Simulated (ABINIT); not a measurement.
# CsI (Pm-3m): G0W0 in ABINIT against the plane-wave cutoff, part 2 of 2

Aim: move the plane-wave cutoff of a G0W0 run on CsI (Pm-3m) over a wide range.

ABINIT 10.8.3; PBE and many-body steps on it, plane waves. Known limits of the many-body steps: not at the basis limit; no spin-orbit coupling.

So far. Step 5 (Empty states on the mesh, 4×4×4 mesh, 128 bands): On this mesh the gap is 3.883 eV. Step 6 (Screening, 4×4×4 mesh, 118 bands, screening to 130.6 eV): Local fields lower ε∞ by 18 %.

**8. Screening, 4×4×4 mesh, 118 bands, screening to 130.6 eV**

This step: RPA screening on PBE, plane waves, norm-conserving pseudopotentials.

Input file run.abi:

```
acell 3*1.0 Angstrom
rprim 
  4.566700000000 0.000000000000 0.000000000000
  0.000000000000 4.566700000000 0.000000000000
  0.000000000000 0.000000000000 4.566700000000
ntypat 2
znucl 55 53
natom 2
typat 1 2
xred 
  0.000000000000 0.000000000000 0.000000000000
  0.500000000000 0.500000000000 0.500000000000
pp_dirpath "pseudos"
pseudos "Cs.upf, I.upf"
ecut 25
ngkpt 4 4 4
nshiftk 1
shiftk 0 0 0
kptopt 1
chksymbreak 0
istwfk *1
occopt 1
irdwfk 1
optdriver 3
nband 118
ecuteps 4.8
inclvkb 2
awtr 1
symchi 1
indata_prefix "in"
outdata_prefix "out"
tmpdata_prefix "tmp"
```

Launch:

```bash
$ OMP_NUM_THREADS=1 mpirun -n 4 abinit run.abi > log
```

Numbers of over 12 decimals in the logs are rounded to 6 here.

Log:

```text
.Version 10.8.3 of ABINIT. v10.8.2 released Aug 2026.

 Symmetries : space group Pm -3 m (#221); Bravais cP (primitive cubic)
[... echo of the input left out ...]
== DATASET  1 ==================================================================
-   mpi_nproc: 4, omp_nthreads: 1 (-1 if OMP is not activated)

--- !DatasetInfo
iteration_state: {dtset: 1, }
dimensions: {natom: 2, nkpt: 10, mband: 118, nsppol: 1, nspinor: 1, nspden: 1, mpw: 3887, }
cutoff_energies: {ecut:  25.0, pawecutdg:  -1.0, }
electrons: {nelect:   1.60000000E+01, charge:   0.00000000E+00, occopt:   1.00000000E+00, tsmear:   1.00000000E-02, }

 SCREENING: Calculation of the susceptibility and dielectric matrices

 Based on a program developped by R.W. Godby, V. Olevano, G. Onida, and L. Reining.
 Incorporated in ABINIT by V. Olevano, G.-M. Rignanese, and M. Torrent.
.Using double precision arithmetic ; gwpc =  8

[... cell and pseudopotentials left out ...]
--------------------------------------------------------------------------------

 ==== K-mesh for the wavefunctions ====
 Number of points in the irreducible wedge :    10
[... list of points left out ...]
 Together with 48 symmetry operations and time-reversal symmetry
 yields    64 points in the full Brillouin Zone.

 ==== Q-mesh for the screening function ====
 Number of points in the irreducible wedge :    10
[... list of points left out ...]
 Together with 48 symmetry operations and time-reversal symmetry
 yields    64 points in the full Brillouin Zone.

 setmesh: FFT mesh size selected  =    27x   27x   27
          total number of points  =        19683

 vcoul_init : cutoff-mode = AUXILIARY_FUNCTION
 q-points for optical limit:   1
     1)      0.000010    0.000020    0.000030

- screening: taking advantage of time-reversal symmetry
- Maximum band index for partially occupied states nbvw = 8
- Remaining bands to be divided among processors   nbcw = 110
- Number of bands treated by each node ~27

 Number of electrons calculated from density =   16.0000; Expected =   16.0000
 average of density, n =  0.024895
 r_s =    2.1245
 omega_plasma =   15.2200 [eV]

 calculating chi0 at frequencies [eV] :
  1    0.000000E+00    0.000000E+00
  2    0.000000E+00    1.521996E+01

--------------------------------------------------------------------------------
  q-point number  1        q = ( 0.000000, 0.000000, 0.000000) [r.l.u.]
--------------------------------------------------------------------------------
[... chi0 elements left out ...]
 For q-point:  0.000010 0.000020 0.000030
  dielectric constant =   3.1230
  dielectric constant without local fields =   3.8022

  Average fulfillment of the sum rule on Im[epsilon] for q-point    1 :     89.58  [%]
[... wings left out ...]
  q-point number  2        q = ( 0.250000, 0.000000, 0.000000) [r.l.u.]
--------------------------------------------------------------------------------
[... chi0 elements left out ...]
  Average fulfillment of the sum rule on Im[epsilon] for q-point    2 :    102.49  [%]

 [... 8 further q-points ...]
```

Run time: 32 s. Hardware: 4 MPI ranks of Intel Xeon Platinum 8488C (Sapphire Rapids), shared host; peak memory 0.93 GiB.

Numbers from this step:

- ε∞ with local fields, on this mesh, along the program's q direction: 3.123
- the same without local fields: 3.802
- plasma frequency: 15.22 eV
- plane waves in the screening matrix: 341

**9. 25 Ha**

The self-energy is evaluated for the states that the input lists, and the levels follow from it, in one-shot runs by the linearised quasiparticle equation.

This step: G0W0 on PBE, plane waves, norm-conserving pseudopotentials.

run.abi, as its differences from that of step 8:

```diff
@@ -23,8 +23,17 @@
 irdwfk 1
-optdriver 3
+optdriver 4
 nband 118
+gwcalctyp 0
+ecutsigx 25
+symsigma 1
+nkptgw 2
+kptgw 
+  0.5000000000 0.5000000000 0.0000000000
+  0.0000000000 0.0000000000 0.0000000000
+bdgw 
+  6 10
+  6 11
 ecuteps 4.8
-inclvkb 2
-awtr 1
-symchi 1
+irdscr 1
+ppmodel 1
 indata_prefix "in"
```

Log:

```text
.Version 10.8.3 of ABINIT. v10.8.2 released Aug 2026.

 Symmetries : space group Pm -3 m (#221); Bravais cP (primitive cubic)
[... echo of the input left out ...]
== DATASET  1 ==================================================================
-   mpi_nproc: 4, omp_nthreads: 1 (-1 if OMP is not activated)

--- !DatasetInfo
iteration_state: {dtset: 1, }
dimensions: {natom: 2, nkpt: 10, mband: 118, nsppol: 1, nspinor: 1, nspden: 1, mpw: 3887, }
cutoff_energies: {ecut:  25.0, pawecutdg:  -1.0, }
electrons: {nelect:   1.60000000E+01, charge:   0.00000000E+00, occopt:   1.00000000E+00, tsmear:   1.00000000E-02, }

 SIGMA: Calculation of the GW corrections

 Based on a program developped by R.W. Godby, V. Olevano, G. Onida, and L. Reining.
 Incorporated in ABINIT by V. Olevano, G.-M. Rignanese, and M. Torrent.
.Using double precision arithmetic ; gwpc =  8

[... cell and pseudopotentials left out ...]
--------------------------------------------------------------------------------

 ==== K-mesh for the wavefunctions ====
 Number of points in the irreducible wedge :    10
[... list of points left out ...]
 Together with 48 symmetry operations and time-reversal symmetry
 yields    64 points in the full Brillouin Zone.

 ==== Q-mesh for screening function ====
 Number of points in the irreducible wedge :    10
[... list of points left out ...]
 Together with 48 symmetry operations and time-reversal symmetry
 yields    64 points in the full Brillouin Zone.

 vcoul_init : cutoff-mode = AUXILIARY_FUNCTION
 q-points for optical limit:   1
     1)      0.000010    0.000020    0.000030
 setmesh: FFT mesh size selected  =    40x   40x   40
          total number of points  =        64000

 Number of electrons calculated from density =   16.0000; Expected =   16.0000
[...]
number of omega for Sigma on real axis              0
 max omega for Sigma on real axis  [eV]           0.00
 zcut for avoiding poles [eV]                     0.10

 EPSILON^-1 parameters (SCR file):
 dimension of the eps^-1 matrix on file            341
 dimension of the eps^-1 matrix used               341
 number of plane-waves for wavefunctions          3887
 number of bands                                   118
 number of q-points in IBZ                          10
 number of frequencies                               2
 number of real frequencies                          1
 number of imag frequencies                          1

 matrix elements of self-energy operator (all in [eV])

 Perturbative Calculation

--- !SelfEnergy_ee
iteration_state: {dtset: 1, }
kpoint     : [   0.500,    0.500,    0.000, ]
spin       : 1
KS_gap     :    4.254
QP_gap     :    5.996
Delta_QP_KS:    1.741
data: !SigmaeeData |
     Band     E0 <VxcDFT>   SigX SigC(E0)      Z dSigC/dE  Sig(E)    E-E0       E
        6   0.521 -10.692 -14.015   1.664   0.797  -0.254 -12.015  -1.323  -0.802
        7   0.521 -10.692 -14.015   1.664   0.797  -0.254 -12.015  -1.323  -0.802
        8   1.377 -11.175 -14.175   1.510   0.802  -0.247 -12.370  -1.195   0.182
[...]
--- !SelfEnergy_ee
iteration_state: {dtset: 1, }
kpoint     : [   0.000,    0.000,    0.000, ]
spin       : 1
KS_gap     :    3.969
QP_gap     :    5.695
Delta_QP_KS:    1.726
data: !SigmaeeData |
     Band     E0 <VxcDFT>   SigX SigC(E0)      Z dSigC/dE  Sig(E)    E-E0       E
[...]
10   5.570  -6.929  -3.251  -2.998   0.841  -0.190  -6.358   0.571   6.142
       11   5.570  -6.929  -3.251  -2.998   0.841  -0.190  -6.358   0.571   6.142

== END DATASET(S) ==============================================================
================================================================================

 -outvars: echo values of variables after computation  --------
           etotal      0.0000000000E+00
            nband         118
             nkpt          10
          spgroup         221
 [... the other variables as echoed above ...]

 Calculation completed.
```

Run time: 23 s. Hardware: 4 MPI ranks; peak memory 1.1 GiB.

Numbers from this step:

```
G0W0 gap on the points computed              : 5.597 eV
starting gap on the mesh                     : 3.883 eV
k of the valence top                         : 0.5, 0.5, 0
k of the conduction bottom                   : 0, 0, 0
Z at the valence top                         : 0.802
Z at the conduction bottom                   : 0.845
least direct G0W0 gap on the computed points : 5.695 eV
```

The gap on the mesh goes from 3.88 eV to 5.60 eV, a correction of +1.71 eV.

**10. Screening, 4×4×4 mesh, 118 bands, screening to 130.6 eV**

This step: RPA screening on PBE, plane waves, norm-conserving pseudopotentials.

run.abi, as its differences from that of step 9:

```diff
@@ -14,3 +14,3 @@
 pseudos "Cs.upf, I.upf"
-ecut 25
+ecut 31
 ngkpt 4 4 4
@@ -23,17 +23,8 @@
 irdwfk 1
-optdriver 4
+optdriver 3
 nband 118
-gwcalctyp 0
-ecutsigx 25
-symsigma 1
-nkptgw 2
-kptgw 
-  0.5000000000 0.5000000000 0.0000000000
-  0.0000000000 0.0000000000 0.0000000000
-bdgw 
-  6 10
-  6 11
 ecuteps 4.8
-irdscr 1
-ppmodel 1
+inclvkb 2
+awtr 1
+symchi 1
 indata_prefix "in"
```

Log:

```text
.Version 10.8.3 of ABINIT. v10.8.2 released Aug 2026.

 Symmetries : space group Pm -3 m (#221); Bravais cP (primitive cubic)
[... echo of the input left out ...]
== DATASET  1 ==================================================================
-   mpi_nproc: 4, omp_nthreads: 1 (-1 if OMP is not activated)

--- !DatasetInfo
iteration_state: {dtset: 1, }
dimensions: {natom: 2, nkpt: 10, mband: 118, nsppol: 1, nspinor: 1, nspden: 1, mpw: 5400, }
cutoff_energies: {ecut:  31.0, pawecutdg:  -1.0, }
[...]
--------------------------------------------------------------------------------
[... chi0 elements left out ...]
 For q-point:  0.000010 0.000020 0.000030
  dielectric constant =   3.1231
  dielectric constant without local fields =   3.8022

  Average fulfillment of the sum rule on Im[epsilon] for q-point    1 :     89.69  [%]
[... wings left out ...]
  q-point number  2        q = ( 0.250000, 0.000000, 0.000000) [r.l.u.]
--------------------------------------------------------------------------------
[... chi0 elements left out ...]
  Average fulfillment of the sum rule on Im[epsilon] for q-point    2 :    102.53  [%]

 [... 8 further q-points ...]
```

Run time: 38 s. Hardware: 4 MPI ranks; peak memory 1.3 GiB; 2.5 min of CPU time.

Numbers from this step:

- ε∞ with local fields, on this mesh, along the program's q direction: 3.123
- the same without local fields: 3.802
- plasma frequency: 15.22 eV
- plane waves in the screening matrix: 341

**11. 31 Ha**

This step: G0W0 on PBE, plane waves, norm-conserving pseudopotentials.

run.abi, as its differences from that of step 10:

```diff
@@ -23,8 +23,17 @@
 irdwfk 1
-optdriver 3
+optdriver 4
 nband 118
+gwcalctyp 0
+ecutsigx 31
+symsigma 1
+nkptgw 2
+kptgw 
+  0.5000000000 0.5000000000 0.0000000000
+  0.0000000000 0.0000000000 0.0000000000
+bdgw 
+  6 10
+  6 11
 ecuteps 4.8
-inclvkb 2
-awtr 1
-symchi 1
+irdscr 1
+ppmodel 1
 indata_prefix "in"
```

Log:

```text
.Version 10.8.3 of ABINIT. v10.8.2 released Aug 2026.

 Symmetries : space group Pm -3 m (#221); Bravais cP (primitive cubic)
[... echo of the input left out ...]
== DATASET  1 ==================================================================
-   mpi_nproc: 4, omp_nthreads: 1 (-1 if OMP is not activated)

--- !DatasetInfo
iteration_state: {dtset: 1, }
dimensions: {natom: 2, nkpt: 10, mband: 118, nsppol: 1, nspinor: 1, nspden: 1, mpw: 5400, }
cutoff_energies: {ecut:  31.0, pawecutdg:  -1.0, }
[...]
Band     E0 <VxcDFT>   SigX SigC(E0)      Z dSigC/dE  Sig(E)    E-E0       E
[...]
10   5.570  -6.929  -3.251  -2.999   0.841  -0.190  -6.358   0.571   6.141
       11   5.570  -6.929  -3.251  -2.999   0.841  -0.190  -6.358   0.571   6.141

== END DATASET(S) ==============================================================
================================================================================

 -outvars: echo values of variables after computation  --------
           etotal      0.0000000000E+00
            nband         118
             nkpt          10
          spgroup         221
 [... the other variables as echoed above ...]

 Calculation completed.
```

It took 23 s on 4 MPI ranks; peak memory 1.4 GiB.

Numbers from this step:

| Item | Value |
| --- | --- |
| G0W0 gap on the points computed | 5.596 eV |
| starting gap on the mesh | 3.883 eV |
| k of the valence top | 0.5, 0.5, 0 |
| k of the conduction bottom | 0, 0, 0 |
| least direct G0W0 gap on the computed points | 5.694 eV |

Against the run before, the gap moves by −0.001 eV.

**12. Screening, 4×4×4 mesh, 118 bands, screening to 130.6 eV**

This step: RPA screening on PBE, plane waves, norm-conserving pseudopotentials.

run.abi, as its differences from that of step 11:

```diff
@@ -14,3 +14,3 @@
 pseudos "Cs.upf, I.upf"
-ecut 31
+ecut 39
 ngkpt 4 4 4
@@ -23,17 +23,8 @@
 irdwfk 1
-optdriver 4
+optdriver 3
 nband 118
-gwcalctyp 0
-ecutsigx 31
-symsigma 1
-nkptgw 2
-kptgw 
-  0.5000000000 0.5000000000 0.0000000000
-  0.0000000000 0.0000000000 0.0000000000
-bdgw 
-  6 10
-  6 11
 ecuteps 4.8
-irdscr 1
-ppmodel 1
+inclvkb 2
+awtr 1
+symchi 1
 indata_prefix "in"
```

Log:

```text
.Version 10.8.3 of ABINIT. v10.8.2 released Aug 2026.

 Symmetries : space group Pm -3 m (#221); Bravais cP (primitive cubic)
[... echo of the input left out ...]
== DATASET  1 ==================================================================
-   mpi_nproc: 4, omp_nthreads: 1 (-1 if OMP is not activated)

--- !DatasetInfo
iteration_state: {dtset: 1, }
dimensions: {natom: 2, nkpt: 10, mband: 118, nsppol: 1, nspinor: 1, nspden: 1, mpw: 7568, }
cutoff_energies: {ecut:  39.0, pawecutdg:  -1.0, }
[...]
--------------------------------------------------------------------------------
[... chi0 elements left out ...]
 For q-point:  0.000010 0.000020 0.000030
  dielectric constant =   3.1232
  dielectric constant without local fields =   3.8023

  Average fulfillment of the sum rule on Im[epsilon] for q-point    1 :     89.72  [%]
[... wings left out ...]
  q-point number  2        q = ( 0.250000, 0.000000, 0.000000) [r.l.u.]
--------------------------------------------------------------------------------
[... chi0 elements left out ...]
  Average fulfillment of the sum rule on Im[epsilon] for q-point    2 :    102.54  [%]

 [... 8 further q-points ...]
```

Elapsed: 57 s, on 4 MPI ranks; peak memory 1.8 GiB; 3.8 min of CPU time.

Numbers from this step:

```
ε∞ with local fields, on this mesh, along the program's q direction : 3.123
the same without local fields                                       : 3.802
plasma frequency                                                    : 15.22 eV
plane waves in the screening matrix                                 : 341
```

**13. 39 Ha**

This step: G0W0 on PBE, plane waves, norm-conserving pseudopotentials.

run.abi, as its differences from that of step 12:

```diff
@@ -23,8 +23,17 @@
 irdwfk 1
-optdriver 3
+optdriver 4
 nband 118
+gwcalctyp 0
+ecutsigx 39
+symsigma 1
+nkptgw 2
+kptgw 
+  0.5000000000 0.5000000000 0.0000000000
+  0.0000000000 0.0000000000 0.0000000000
+bdgw 
+  6 10
+  6 11
 ecuteps 4.8
-inclvkb 2
-awtr 1
-symchi 1
+irdscr 1
+ppmodel 1
 indata_prefix "in"
```

Log:

```text
.Version 10.8.3 of ABINIT. v10.8.2 released Aug 2026.

 Symmetries : space group Pm -3 m (#221); Bravais cP (primitive cubic)
[... echo of the input left out ...]
== DATASET  1 ==================================================================
-   mpi_nproc: 4, omp_nthreads: 1 (-1 if OMP is not activated)

--- !DatasetInfo
iteration_state: {dtset: 1, }
dimensions: {natom: 2, nkpt: 10, mband: 118, nsppol: 1, nspinor: 1, nspden: 1, mpw: 7568, }
cutoff_energies: {ecut:  39.0, pawecutdg:  -1.0, }
[...]
Band     E0 <VxcDFT>   SigX SigC(E0)      Z dSigC/dE  Sig(E)    E-E0       E
[...]
10   5.570  -6.929  -3.251  -2.999   0.841  -0.190  -6.358   0.571   6.141
       11   5.570  -6.929  -3.251  -2.999   0.841  -0.190  -6.358   0.571   6.141

== END DATASET(S) ==============================================================
================================================================================

 -outvars: echo values of variables after computation  --------
           etotal      0.0000000000E+00
            nband         118
             nkpt          10
          spgroup         221
 [... the other variables as echoed above ...]

 Calculation completed.
```

The job ended after 25 s (4 MPI ranks; peak memory 1.8 GiB).

Numbers from this step:

```yaml
g0w0_gap_on_the_points_computed: 5.596 eV
starting_gap_on_the_mesh: 3.883 eV
k_of_the_valence_top: 0.5, 0.5, 0
k_of_the_conduction_bottom: 0, 0, 0
least_direct_g0w0_gap_on_the_computed_points: 5.694 eV
```

Against the run before, the gap moves by +0.000 eV.

**14. The runs together**

Times are wall times on 4 MPI ranks of Intel Xeon Platinum 8488C (Sapphire Rapids), shared host, good to a factor of about two. A run's time includes the screening step that it read.

```tsv
run	mesh	bands	screening cutoff (eV)	DFT gap (eV)	gap on the mesh (eV)	direct (eV)	ε∞ used	time
19 Ha	4×4×4	118	130.6	3.883	5.599	5.698	3.12	45 s
25 Ha	4×4×4	118	130.6	3.883	5.597	5.695	3.12	55 s
31 Ha	4×4×4	118	130.6	3.883	5.596	5.694	3.12	61 s
39 Ha	4×4×4	118	130.6	3.883	5.596	5.694	3.12	82 s
```

**15. Summary of results**

```yaml
19_ha: 5.599 eV
25_ha: 5.597 eV
31_ha: 5.596 eV
39_ha: 5.596 eV
known_limits: not at the basis limit; no spin-orbit coupling
```

**Reading.** The setting moved: plane-wave cutoff. From 19 Ha to 39 Ha the gap moves by −0.003 eV. It holds to 0.03 eV from 19 Ha on. Bands and screening cutoff are coupled, so a series along one setting does not show full convergence. Bands and cutoff are finite, so the gap is not at the basis limit. The miss can reach some tenths of an eV and take either sign; the mesh is an error of its own. In the G0W0 runs levels were corrected at 2 k points alone, so a gap called «on the mesh» is the least over those, and an edge elsewhere would be missed. The many-body steps are scalar-relativistic: spin-orbit coupling is not in them.

[Paths, hosts, dates, memory and timing lines, banners, echoed tables and standing remarks are left out of the program output.]

[Logs are printed without paths, hosts, clocks, repeated set-up lines and the standing remarks that a program may print on its own settings, such as how far it seeks lower states.]

[Runs of the session that timed out or met a known fault of the program may be left out.]

[Hosts, paths, dates, database ids (printed as entryN), source tags and the programs' standing remarks are cut or masked in the printed files.]

[G0W0 gaps are taken among the corrected bands and points alone; a level outside them can change the order at an edge.]

[Where the unnamed code stands beside ABINIT at settings called matched, ABINIT's density can come from a denser mesh and the files from another edition; pairs whose starting gaps differed by over 0.03 eV were left out, so agreement reads better than it is.]
